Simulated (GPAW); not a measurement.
AlH3 (R-3c), treated twice.

```xyz
8
Lattice="2.2247 1.2844 3.9346 -2.2247 1.2844 3.9346 0.0000 -2.5688 3.9346" Properties=species:S:1:pos:R:3 pbc="T T T"
Al    0.0000    0.0000    0.0000
Al    0.0000    0.0000    5.9019
H     0.5695    1.2844    6.8855
H    -1.3971   -0.1490    6.8855
H     0.8276   -1.1354    6.8855
H    -0.5695   -1.2844    4.9182
H     1.3971    0.1490    4.9182
H    -0.8276    1.1354    4.9182
```

The cell and positions come from the Crystallography Open Database and are kept as given unless a step says otherwise.

The first (GPAW, G0W0 on LDA, PAW, 4×4×4 mesh, 105 bands, screening to 78 eV, Godby-Needs plasmon pole) moved the gap on the mesh from 1.96 eV to 4.09 eV.

What gap does the second give (GPAW, G0W0 on LDA, extrapolated in the cutoff, PAW, 4×4×4 mesh, screening to 130 eV, Godby-Needs plasmon pole)?

4.31 eV, that is +0.23 eV from the first. 

These stock PAW sets were not made for GW.

In the G0W0, extrapolated in the cutoff run levels were corrected at 2 k points alone, so a gap called «on the mesh» is the least over those, and an edge elsewhere would be missed.

Wall times in the study that this comes from, which may hold more runs than are used here (GPAW, LDA, AlH3, 8 atoms, cutoff 600 eV), all on 4 MPI ranks of Arm Neoverse V1, shared host:

| run | k-mesh | bands | screening cutoff | frequencies | wall time |
| --- | --- | --- | --- | --- | --- |
| SCF | 6×6×6 | – | – | – | 10 s |
| states at fixed density | 4×4×4 | 237 | – | – | 56 s |
| G0W0 | 4×4×4 | 105 | 78 eV | plasmon pole | 70 s |
| G0W0 | 4×4×4 | – | 130 eV | plasmon pole | 4.5 min |

Each time is that of one step. Some steps read the files of earlier runs, which need not all be listed here.

[Paths, hosts, dates, memory and timing lines, banners, echoed tables and standing remarks are left out of the program output.]

[Logs are printed without paths, hosts, clocks, repeated set-up lines and the standing remarks that a program may print on its own settings, such as how far it seeks lower states.]

[Runs of the session that timed out or met a known fault of the program may be left out.]

[Hosts, paths, dates, database ids (printed as entryN), source tags and the programs' standing remarks are cut or masked in the printed files.]
